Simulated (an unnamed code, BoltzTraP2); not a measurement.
**LiCNO: deformation potentials from strained cells**

Aim: how do the band edges of LiCNO move and split under small strains? The cell was relaxed beforehand at this level; its volume lies 3.4 % under that of the starting entry.

Method: DFT PBEsol, scalar-relativistic, plane waves, PAW, in the unnamed code.

## 1. Set-up

Symmetry: R3m, No. 160, trigonal system. Conventional cell: a = 3.236 Å, b = 3.236 Å, c = 14.249 Å, α = 90.00°, β = 90.00°, γ = 120.00°. Li has 3 N at 2.14 Å and 3 O at 2.27 Å nearest. C has 1 N at 1.19 Å and 1 O at 1.22 Å nearest. Nearest to N lie 1 C at 1.19 Å and 3 Li at 2.14 Å. Nearest to O lie 1 C at 1.22 Å and 3 Li at 2.27 Å. Farther neighbours and most contacts between anions are not listed.

## 2. Tight relaxation

The runs that follow take small differences, which need a base closer to rest than an ordinary relaxation gives.

File input.yaml:

```yaml
crystal:
  lattice:
    - [1.6181363909, 0.9342314809, 4.7496941307]
    - [-1.6181363909, 0.9342314809, 4.7496941307]
    - [0.0, -1.8684629618, 4.7496941307]
  atoms:
    - { symbol: Li, position: [0.0069093218, 0.0069093218, 0.0069093218] }
    - { symbol: C, position: [0.4970934046, 0.4970934046, 0.4970934046] }
    - { symbol: "N", position: [0.4134882066, 0.4134882066, 0.4134882066] }
    - { symbol: O, position: [0.5825090671, 0.5825090671, 0.5825090671] }
kpoints:
  mp_grid: { grid: [9, 9, 9] }
hamiltonian:
  xc: pbesol
scf:
  occupations: { method: fixed }
output:
  forces: true
  stress: true
  eigenvalues: true
  write_density: true
  write_potential: true
  elf: true
  volumetric_format: npy
relax:
  adjacent_minimum: "off"
  f_tol: 0.001
  max_steps: 60
  cell: { stress_tol: 0.01 }
```

Run with:

```sh
$ dft run input.yaml --threads 2 --pin off --max-ram 5120MiB --backend cpu --events-out ev --progress --plain --runs-dir out
```

Numbers of over 12 decimals in the logs are rounded to 6 here.

Log:

```text
[...]
cell:  # Å, volume = 43.0712 Å³
    - [1.617938, 0.934117, 4.749763]
    - [-1.617938, 0.934117, 4.749763]
    - [0, -1.868234, 4.749763]
  atoms:
    - { symbol: Li, position: [0.0069068, 0.0069068, 0.0069068] }
    - { symbol: C, position: [0.497094, 0.497094, 0.497094] }
    - { symbol: N, position: [0.413491, 0.413491, 0.413491] }
    - { symbol: O, position: [0.582508, 0.582508, 0.582508] }
[key lines of the parts left out:]
SCF converged after 6 iterations
Free energy (F): -1390.440910 eV
Fermi energy:    1.940218 eV
P = ⅓ Tr σ = -0.0086 GPa (-0.086 kbar)
```

Run time: 8.5 s. Hardware: 2 threads of Arm Neoverse V2, shared host; peak memory 0.37 GiB; 17 s of CPU time.

Little changed from the start: no atom moved by 0.005 Å and no cell edge by 0.1 %.

This step gave:

```
free energy                         : -1390.4409 eV
pressure                            : -0.008573 GPa
energy per atom                     : -347.6102 eV
volume per atom                     : 10.77 Å³
VBM k                               : 0.4444, 0.4444, 0.4444
CBM k                               : 0, 0, 0
gap on the ground-state mesh        : 4.690 eV
direct gap on the ground-state mesh : 4.840 eV
```

## 3. Curvature at the band edges

The curvature is taken from levels at small steps around each extremum, in 13 directions and at two step lengths.

File input.yaml:

```yaml
crystal:
  lattice:
    - [1.617938361, 0.9341171483, 4.7497634635]
    - [-1.617938361, 0.9341171483, 4.7497634635]
    - [0.0, -1.8682342966, 4.7497634635]
  atoms:
    - { symbol: Li, position: [0.0069068021, 0.0069068021, 0.0069068021] }
    - { symbol: C, position: [0.4970943231, 0.4970943231, 0.4970943231] }
    - { symbol: "N", position: [0.4134906014, 0.4134906014, 0.4134906014] }
    - { symbol: O, position: [0.5825082735, 0.5825082735, 0.5825082735] }
kpoints:
  mp_grid: { grid: [9, 9, 9] }
hamiltonian:
  xc: pbesol
scf:
  occupations: { method: gaussian, width: 0.01 }
  n_extra_bands: 10
output:
  eigenvalues: true
  eigenstates:
    kpoints:
      - [0.0, 0.0, 0.0]
      - [0.002060023, -0.002060023, 0.0]
      - [0.001189355, 0.001189355, -0.00237871]
      - [0.006047587, 0.006047587, 0.006047587]
      - [0.002297657, -0.000615655, -0.001682002]
      - [0.000615655, -0.002297657, 0.001682002]
      - [0.005732946, 0.002819633, 0.00427629]
      - [-0.002819633, -0.005732946, -0.00427629]
      [... 257 more points cut here ...]
checkpoint:
  read: start.run
  write: ck
  compress: false
  write_wavefunctions: false
  write_every: 100000
```

Log:

```text
Warning: checkpoint.read: basis.xc_grid differs: saved 2, current 1 (points along each axis for each point of the dense box; where the key is left out runs that use forces, runs that use the stress, dielectric runs by a finite field, finite-displacement phonons, runs of phonons.displacement_patterns under a GGA or a meta-GGA, phonons by method: dfpt, dielectric runs by the response, runs on support functions, runs on [...]
[...]
--- Band table (eV; the first three rows and the last of 85) ---
  k-point 0: bands = [... 5 lower, -1.9938, -1.4786, 1.7906, 1.7906, 6.6305, 9.8720, 9.8720, 11.2922, ... 6 higher]
  k-point 1: bands = [... 5 lower, -2.0350, -1.4658, 1.5366, 1.7141, 7.0553, 9.5788, 9.8533, 11.6867, ... 6 higher]
  k-point 2: bands = [... 5 lower, -2.1370, -1.4489, 0.9762, 1.5261, 7.9835, 8.9689, 9.8077, 12.6296, ... 6 higher]
  k-point 84: bands = [... 5 lower, -2.1462, -2.0950, 1.7296, 1.8874, 7.3821, 9.3843, 9.6121, 12.2688, ... 6 higher]
[key lines of the parts left out:]
SCF converged after 6 iterations
Free energy (F): -1390.440938 eV
Fermi energy:    4.285364 eV
```

Wall time 10 s (2 threads); peak memory 0.36 GiB; 20 s of CPU time.

This step gave:

```
gap                             : 4.686 eV
least direct gap at the extrema : 4.840 eV
```

Principal masses from central differences at 0.008 and 0.03 1/Å; none where several bands meet, where no mass tensor could be fitted or where the gap at the point is too small for a parabola; further search points (duplicates, points on the flank of a listed extremum, points without a mass tensor) are left out. Band extrema:

| band | point | k1 | k2 | k3 | valleys in the zone | degeneracy | E - E_VBM (eV) | direct gap there (eV) | m1 (m_e) | m2 (m_e) | m3 (m_e) | DOS mass of one valley (m_e) | conductivity mass (m_e) | non-parabolicity (1/eV) |
| --- | --- | --- | --- | --- | --- | --- | --- | --- | --- | --- | --- | --- | --- | --- |
| conduction | Γ | 0 | 0 | 0 | 1 | 1 | 4.686 | 4.84 | 0.524 | 0.524 | 1.84 | 0.796 | 0.688 | - |
| conduction | (0.16,0.16,0.61) | 0.1583 | 0.1583 | -0.3933 | 6 | 1 | 5.532 | 6.195 | 0.945 | 2.37 | 2.7 | 1.82 | 1.62 | - |
| conduction | L | 0 | 0 | -0.5 | 3 | 1 | 5.555 | 6.323 | - | - | - | - | - | - |
| valence | T | -0.5 | -0.5 | -0.5 | 1 | 2 | 0 | 5.004 | - | - | - | - | - | - |

The refined gap is 4.686 eV, 5 meV under the value on the ground-state mesh, which misses an extremum.

## 4. Strained cell: uniform, +0.5 %

Uniform scaling of the cell gives the volume potentials and the stiffness against it.

The cell differs from the one that the last finished run ended in (a 5.104 → 5.129 Å, b 5.104 → 5.129 Å, c 5.104 → 5.129 Å).

File input.yaml:

```yaml
crystal:
  lattice:
    - [1.6260280529, 0.938787734, 4.7735122809]
    - [-1.6260280529, 0.938787734, 4.7735122809]
    - [0.0, -1.877575468, 4.7735122809]
  atoms:
    - { symbol: Li, position: [0.0069068021, 0.0069068021, 0.0069068021] }
    - { symbol: C, position: [0.4970943231, 0.4970943231, 0.4970943231] }
    - { symbol: "N", position: [0.4134906014, 0.4134906014, 0.4134906014] }
    - { symbol: O, position: [0.5825082735, 0.5825082735, 0.5825082735] }
kpoints:
  mp_grid: { grid: [6, 6, 6] }
hamiltonian:
  xc: pbesol
scf:
  occupations: { method: gaussian, width: 0.01 }
  n_extra_bands: 8
output:
  forces: true
  stress: true
  eigenvalues: true
  eigenstates: { kpoints: [[0.0, 0.0, 0.0], [0.5, 0.5, 0.5]] }
  write_potential: true
  volumetric_format: npy
relax:
  adjacent_minimum: "off"
  f_tol: 0.002
  max_steps: 30
```

Log:

```text
[...]
--- Relaxed structure (6 steps of the walk, 6 accepted, 0 SCFs on fresh bases) ---
  F+E_penalty+E_count = -1390.43984971 eV   max|allowed force component| = 3.719e-6 eV/Å
  atoms:
    - { symbol: Li, position: [0.00754794, 0.00754794, 0.00754794] }
    - { symbol: C, position: [0.496909, 0.496909, 0.496909] }
    - { symbol: N, position: [0.413655, 0.413655, 0.413655] }
    - { symbol: O, position: [0.581888, 0.581888, 0.581888] }
[key lines of the parts left out:]
SCF converged after 7 iterations
Free energy (F): -1390.439850 eV
Fermi energy:    4.157908 eV
P = ⅓ Tr σ = -0.5743 GPa (-5.743 kbar)
```

The job ended after 8 s (2 threads; peak memory 0.33 GiB; 15 s of CPU time).

Relaxation path:

| step | energy less that of the first step (eV) | largest force component (eV/Å) |
| --- | --- | --- |
| 1 | 0.0000 | 0.5387 |
| 2 | -0.0027 | 0.1157 |
| 3 | -0.0028 | 0.0206 |
| 4 | -0.0028 | 0.0231 |
| 5 | -0.0028 | 0.0032 |
| 6 | -0.0028 | 0.0000 |

Forces are held to the 6 operations that the run works with; a distortion that breaks them can't arise in this run.

Final coordinates:

```xyz
4
Lattice="1.6260 0.9388 4.7735 -1.6260 0.9388 4.7735 0.0000 -1.8776 4.7735" Properties=species:S:1:pos:R:3 pbc="T T T"
Li    0.0000    0.0000    0.1081
C     0.0000    0.0000    7.1160
N     0.0000    0.0000    5.9238
O     0.0000    0.0000    8.3329
```

From the run's Fermi level; bands 1 to 9 are filled. Levels at the listed points:

| k1 | k2 | k3 | band 7 (eV) | band 8 (eV) | band 9 (eV) | band 10 (eV) | band 11 (eV) | band 12 (eV) |
| --- | --- | --- | --- | --- | --- | --- | --- | --- |
| 0 | 0 | 0 | -5.763 | -2.486 | -2.486 | 2.338 | 5.576 | 5.576 |
| 0.5 | 0.5 | 0.5 | -6.322 | -2.338 | -2.338 | 2.662 | 5.393 | 5.393 |

The pressure is -0.57 GPa.

## 5. Strained cell: uniform, -0.5 %

The opposite sign, so that central differences cancel the even orders.

The cell differs from the one that the last finished run ended in (a 5.129 → 5.078 Å, b 5.129 → 5.078 Å, c 5.129 → 5.078 Å).

Changes to input.yaml since step 4:

```diff
@@ -2,5 +2,5 @@
   lattice:
-    - [1.6260280529, 0.938787734, 4.7735122809]
-    - [-1.6260280529, 0.938787734, 4.7735122809]
-    - [0.0, -1.877575468, 4.7735122809]
+    - [1.6098486692, 0.9294465625, 4.7260146462]
+    - [-1.6098486692, 0.9294465625, 4.7260146462]
+    - [0.0, -1.8588931251, 4.7260146462]
   atoms:
```

Log:

```text
[...]
Crystal: 4 atoms, lattice volume = 42.428 Å³
Basis set: ecut = 420 eV, 861 PW (Γ), FFT grids on a1−a2, a2, −a2+a3, exchange–correlation on 48×72×48 points (8 copies of the dense FFT grid, shifted against one another)
Bands: 17, of which v1, the nominal top of the filled ones, is band 9 counted from 1 (8 counted from 0)
Symmetry: 6 space group operations
[...]
--- Relaxed structure (6 steps of the walk, 6 accepted, 0 SCFs on fresh bases) ---
  F+E_penalty+E_count = -1390.43966813 eV   max|allowed force component| = 5.032e-6 eV/Å
  atoms:
    - { symbol: Li, position: [0.00630927, 0.00630927, 0.00630927] }
    - { symbol: C, position: [0.497266, 0.497266, 0.497266] }
    - { symbol: N, position: [0.413310, 0.413310, 0.413310] }
    - { symbol: O, position: [0.583115, 0.583115, 0.583115] }
[key lines of the parts left out:]
SCF converged after 7 iterations
Free energy (F): -1390.439668 eV
Fermi energy:    4.421008 eV
P = ⅓ Tr σ = 0.6234 GPa (6.234 kbar)
```

Wall time 8 s (2 threads); peak memory 0.32 GiB; 15 s of CPU time.

Step by step:

| step | energy less that of the first step (eV) | largest force component (eV/Å) |
| --- | --- | --- |
| 1 | 0.0000 | 0.5582 |
| 2 | -0.0027 | 0.1133 |
| 3 | -0.0028 | 0.0202 |
| 4 | -0.0029 | 0.0220 |
| 5 | -0.0029 | 0.0039 |
| 6 | -0.0029 | 0.0000 |

The run keeps the 6 symmetry operations that it works with, so distortions that break them were not tested.

The relaxed structure:

```cif
data_structure
_symmetry_space_group_name_H-M 'P 1'
_symmetry_Int_Tables_number 1
_cell_length_a 5.0785
_cell_length_b 5.0785
_cell_length_c 5.0785
_cell_angle_alpha 36.963
_cell_angle_beta 36.963
_cell_angle_gamma 36.963
_cell_volume 42.43
loop_
_atom_site_label
_atom_site_type_symbol
_atom_site_fract_x
_atom_site_fract_y
_atom_site_fract_z
_atom_site_occupancy
Li1 Li 0.00631 0.00631 0.00631 1
C2 C 0.49727 0.49727 0.49727 1
N3 N 0.41331 0.41331 0.41331 1
O4 O 0.58311 0.58311 0.58311 1
```

From the run's Fermi level; bands 1 to 9 are filled. Levels at the listed points:

| k1 | k2 | k3 | band 7 (eV) | band 8 (eV) | band 9 (eV) | band 10 (eV) | band 11 (eV) | band 12 (eV) |
| --- | --- | --- | --- | --- | --- | --- | --- | --- |
| 0 | 0 | 0 | -5.77 | -2.509 | -2.509 | 2.347 | 5.593 | 5.593 |
| 0.5 | 0.5 | 0.5 | -6.35 | -2.347 | -2.347 | 2.661 | 5.398 | 5.398 |

The pressure is 0.62 GPa.

From the first step to the last the energy fell by 0.003 eV, and the largest move was 0.009 Å (O4 and 1 other atom alike).

## 6. Strained cell: along x, +0.5 %

A stretch along x gives the potentials and stresses for that axis.

Changes to input.yaml since step 5:

```diff
@@ -2,5 +2,5 @@
   lattice:
-    - [1.6098486692, 0.9294465625, 4.7260146462]
-    - [-1.6098486692, 0.9294465625, 4.7260146462]
-    - [0.0, -1.8588931251, 4.7260146462]
+    - [1.6260280529, 0.9341171483, 4.7497634635]
+    - [-1.6260280529, 0.9341171483, 4.7497634635]
+    - [0.0, -1.8682342966, 4.7497634635]
   atoms:
```

Log:

```text
[...]
Crystal: 4 atoms, lattice volume = 43.287 Å³
Basis set: ecut = 420 eV, 861 PW (Γ), FFT grids on a1−a2, a2, −a2+a3, exchange–correlation on 48×72×48 points (8 copies of the dense FFT grid, shifted against one another)
Bands: 17, of which v1, the nominal top of the filled ones, is band 9 counted from 1 (8 counted from 0)
Symmetry: 2 space group operations
[...]
--- Relaxed structure (6 steps of the walk, 6 accepted, 0 SCFs on fresh bases) ---
  F+E_penalty+E_count = -1390.44086180 eV   max|allowed force component| = 1.355e-4 eV/Å
  atoms:
    - { symbol: Li, position: [0.00551571, 0.00551571, 0.010200] }
    - { symbol: C, position: [0.497579, 0.497579, 0.495980] }
    - { symbol: N, position: [0.412241, 0.412241, 0.415798] }
    - { symbol: O, position: [0.584664, 0.584664, 0.578022] }
[key lines of the parts left out:]
SCF converged after 6 iterations
Free energy (F): -1390.440862 eV
Fermi energy:    4.240551 eV
P = ⅓ Tr σ = -0.1487 GPa (-1.487 kbar)
```

Wall time 15 s (2 threads); peak memory 0.36 GiB.

The steps of the relaxation:

| step | energy less that of the first step (eV) | largest force component (eV/Å) |
| --- | --- | --- |
| 1 | 0.0000 | 0.0197 |
| 2 | 0.0000 | 0.0062 |
| 3 | 0.0000 | 0.0142 |
| 4 | -0.0001 | 0.0160 |
| 5 | -0.0001 | 0.0066 |
| 6 | -0.0001 | 0.0001 |

The run keeps the 2 symmetry operations that it works with, so distortions that break them were not tested.

The atoms that moved most (Å):

| atom | dx | dy | dz | length |
| --- | --- | --- | --- | --- |
| O4 | 0.000 | 0.012 | -0.001 | 0.012 |
| Li1 | 0.000 | -0.009 | 0.002 | 0.009 |
| N3 | 0.000 | -0.007 | -0.001 | 0.007 |

The relaxed structure:

```xyz
4
Lattice="1.6260 0.9341 4.7498 -1.6260 0.9341 4.7498 0.0000 -1.8682 4.7498" Properties=species:S:1:pos:R:3 pbc="T T T"
Li    0.0000   -0.0088    0.1008
C     0.0000    0.0030    7.0826
N     0.0000   -0.0066    5.8910
O     0.0000    0.0124    8.2995
```

From the run's Fermi level; bands 1 to 9 are filled. Levels at the listed points:

| k1 | k2 | k3 | band 7 (eV) | band 8 (eV) | band 9 (eV) | band 10 (eV) | band 11 (eV) | band 12 (eV) |
| --- | --- | --- | --- | --- | --- | --- | --- | --- |
| 0 | 0 | 0 | -5.75 | -2.506 | -2.487 | 2.342 | 5.572 | 5.59 |
| 0.5 | 0.5 | 0.5 | -6.329 | -2.342 | -2.342 | 2.66 | 5.376 | 5.405 |

First to last step the energy falls by 0.000 eV; the largest move, 0.012 Å, is that of O4.

## 7. Strained cell: along x, -0.5 %

The opposite sign, so that central differences cancel the even orders.

Changes to input.yaml since step 6:

```diff
@@ -2,4 +2,4 @@
   lattice:
-    - [1.6260280529, 0.9341171483, 4.7497634635]
-    - [-1.6260280529, 0.9341171483, 4.7497634635]
+    - [1.6098486692, 0.9341171483, 4.7497634635]
+    - [-1.6098486692, 0.9341171483, 4.7497634635]
     - [0.0, -1.8682342966, 4.7497634635]
```

Log:

```text
[...]
Crystal: 4 atoms, lattice volume = 42.856 Å³
Basis set: ecut = 420 eV, 861 PW (Γ), FFT grids on a1−a2, a2, −a2+a3, exchange–correlation on 48×72×48 points (8 copies of the dense FFT grid, shifted against one another)
Bands: 17, of which v1, the nominal top of the filled ones, is band 9 counted from 1 (8 counted from 0)
Symmetry: 2 space group operations
[...]
--- Relaxed structure (8 steps of the walk, 8 accepted, 0 SCFs on fresh bases) ---
  F+E_penalty+E_count = -1390.44086458 eV   max|allowed force component| = 4.720e-4 eV/Å
  atoms:
    - { symbol: Li, position: [0.00830459, 0.00830459, 0.00364773] }
    - { symbol: C, position: [0.496607, 0.496607, 0.498199] }
    - { symbol: N, position: [0.414720, 0.414720, 0.411225] }
    - { symbol: O, position: [0.580369, 0.580369, 0.586928] }
[key lines of the parts left out:]
SCF converged after 7 iterations
Free energy (F): -1390.440865 eV
Fermi energy:    4.336151 eV
P = ⅓ Tr σ = 0.1519 GPa (1.519 kbar)
```

Wall time 19 s (2 threads); peak memory 0.36 GiB.

Step by step:

| step | energy less that of the first step (eV) | largest force component (eV/Å) |
| --- | --- | --- |
| 1 | 0.0000 | 0.0210 |
| 2 | 0.0000 | 0.0068 |
| 3 | 0.0000 | 0.0129 |
| 4 | -0.0001 | 0.0148 |
| 5 | -0.0001 | 0.0030 |
| 6 | -0.0001 | 0.0030 |
| 7 | -0.0001 | 0.0029 |
| 8 | -0.0001 | 0.0005 |

The run keeps the 2 symmetry operations that it works with, so distortions that break them were not tested.

The atoms that moved most (Å):

| atom | dx | dy | dz | length |
| --- | --- | --- | --- | --- |
| O4 | 0.000 | -0.012 | 0.001 | 0.012 |
| Li1 | 0.000 | 0.009 | -0.002 | 0.009 |
| N3 | 0.000 | 0.007 | 0.001 | 0.007 |

Final coordinates:

```xyz
4
Lattice="1.6098 0.9341 4.7498 -1.6098 0.9341 4.7498 0.0000 -1.8682 4.7498" Properties=species:S:1:pos:R:3 pbc="T T T"
Li    0.0000    0.0087    0.0962
C     0.0000   -0.0030    7.0839
N     0.0000    0.0065    5.8929
O     0.0000   -0.0123    8.3010
```

From the run's Fermi level; bands 1 to 9 are filled. Levels at the listed points:

| k1 | k2 | k3 | band 7 (eV) | band 8 (eV) | band 9 (eV) | band 10 (eV) | band 11 (eV) | band 12 (eV) |
| --- | --- | --- | --- | --- | --- | --- | --- | --- |
| 0 | 0 | 0 | -5.784 | -2.508 | -2.489 | 2.344 | 5.579 | 5.593 |
| 0.5 | 0.5 | 0.5 | -6.332 | -2.345 | -2.344 | 2.663 | 5.382 | 5.413 |

First to last step the energy falls by 0.000 eV; the largest move, 0.012 Å, is that of O4.

## 8. Strained cell: along z, +0.5 %

A stretch along z gives the potentials and stresses for that axis.

Changes to input.yaml since step 7:

```diff
@@ -2,5 +2,5 @@
   lattice:
-    - [1.6098486692, 0.9341171483, 4.7497634635]
-    - [-1.6098486692, 0.9341171483, 4.7497634635]
-    - [0.0, -1.8682342966, 4.7497634635]
+    - [1.617938361, 0.9341171483, 4.7735122809]
+    - [-1.617938361, 0.9341171483, 4.7735122809]
+    - [0.0, -1.8682342966, 4.7735122809]
   atoms:
```

Log:

```text
[...]
Crystal: 4 atoms, lattice volume = 43.287 Å³
Basis set: ecut = 420 eV, 861 PW (Γ), FFT grids on a1−a2, a2, −a2+a3, exchange–correlation on 48×72×48 points (8 copies of the dense FFT grid, shifted against one another)
Bands: 17, of which v1, the nominal top of the filled ones, is band 9 counted from 1 (8 counted from 0)
Symmetry: 6 space group operations
[...]
--- Relaxed structure (7 steps of the walk, 6 accepted, 0 SCFs on fresh bases) ---
  F+E_penalty+E_count = -1390.44052342 eV   max|allowed force component| = 8.049e-5 eV/Å
  atoms:
    - { symbol: Li, position: [0.00720904, 0.00720904, 0.00720904] }
    - { symbol: C, position: [0.497004, 0.497004, 0.497004] }
    - { symbol: N, position: [0.413788, 0.413788, 0.413788] }
    - { symbol: O, position: [0.581999, 0.581999, 0.581999] }
[key lines of the parts left out:]
SCF converged after 6 iterations
Free energy (F): -1390.440523 eV
Fermi energy:    4.252117 eV
P = ⅓ Tr σ = -0.2916 GPa (-2.916 kbar)
```

The job ended after 9.2 s (2 threads; peak memory 0.32 GiB; 18 s of CPU time).

(Part 1 of 2 ends here.)

[Launcher and loader lines and one remark on files are left out of these logs.]

[Logs are printed without paths, hosts, clocks, repeated set-up lines and the standing remarks that a program may print on its own settings, such as how far it seeks lower states.]

[Hosts, paths, dates, database ids (printed as entryN), source tags and the programs' standing remarks are cut or masked in the printed files.]
